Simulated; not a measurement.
An input for the program (CdPS3 (C2/m)):

```yaml
crystal:
  lattice:
    - [3.0560551965, -5.2941096503, -0.0068003025]
    - [3.0560551965, 5.2941096503, -0.0068003025]
    - [-1.9866538658, 0.0, 6.4138179339]
  atoms:
    - { symbol: Cd, position: [0.3322660722, 0.6677339278, 0.0] }
    - { symbol: Cd, position: [0.6677339278, 0.3322660722, 0.0] }
    - { symbol: P, position: [0.0566823479, 0.0566823479, 0.1739263278] }
    - { symbol: P, position: [0.9433176521, 0.9433176521, 0.8260736722] }
    - { symbol: S, position: [0.4036490254, 0.085201799, 0.2628025565] }
    - { symbol: S, position: [0.914798201, 0.5963509746, 0.7371974435] }
    - { symbol: S, position: [0.234917457, 0.234917457, 0.7408559568] }
    - { symbol: S, position: [0.765082543, 0.765082543, 0.2591440432] }
    - { symbol: S, position: [0.5963509746, 0.914798201, 0.7371974435] }
    - { symbol: S, position: [0.085201799, 0.4036490254, 0.2628025565] }
kpoints:
  mp_grid: { grid: [4, 4, 4] }
hamiltonian:
  xc: lda
  pseudopotentials: { kind: paw, paw: { folder: soft_1 }, xc_functional: pbe }
scf:
  occupations: { method: fixed }
  n_extra_bands: 142
output:
  optics: { e_range: [0, 25], de: 0.1, sigma: 0.2 }
```

```sh
dft run input.yaml --threads 24 --pin off --max-ram 82944MiB --backend cuda --events-out ev --progress --plain --runs-dir out --devices 1 --max-vram 78GiB
```

How long will it take on 1 × NVIDIA GB200 (shared by 2 runs) with 24 threads of Arm Neoverse V2, shared host, and how much memory?

It took 17 s; on shared hardware allow 8.7 s to 35 s. Peak host memory was 4.1 GiB.

[Paths, hosts, dates, memory and timing lines, banners, echoed tables and standing remarks are left out of the program output.]

[Logs are printed without paths, hosts, clocks, repeated set-up lines and the standing remarks that a program may print on its own settings, such as how far it seeks lower states.]

[Runs of the session that timed out or met a known fault of the program may be left out.]

[Cells called generated may have been cut or substituted from an entry of the Crystallography Open Database or the Materials Project.]

[Hosts, paths, dates, database ids (printed as entryN), source tags and the programs' standing remarks are cut or masked in the printed files.]
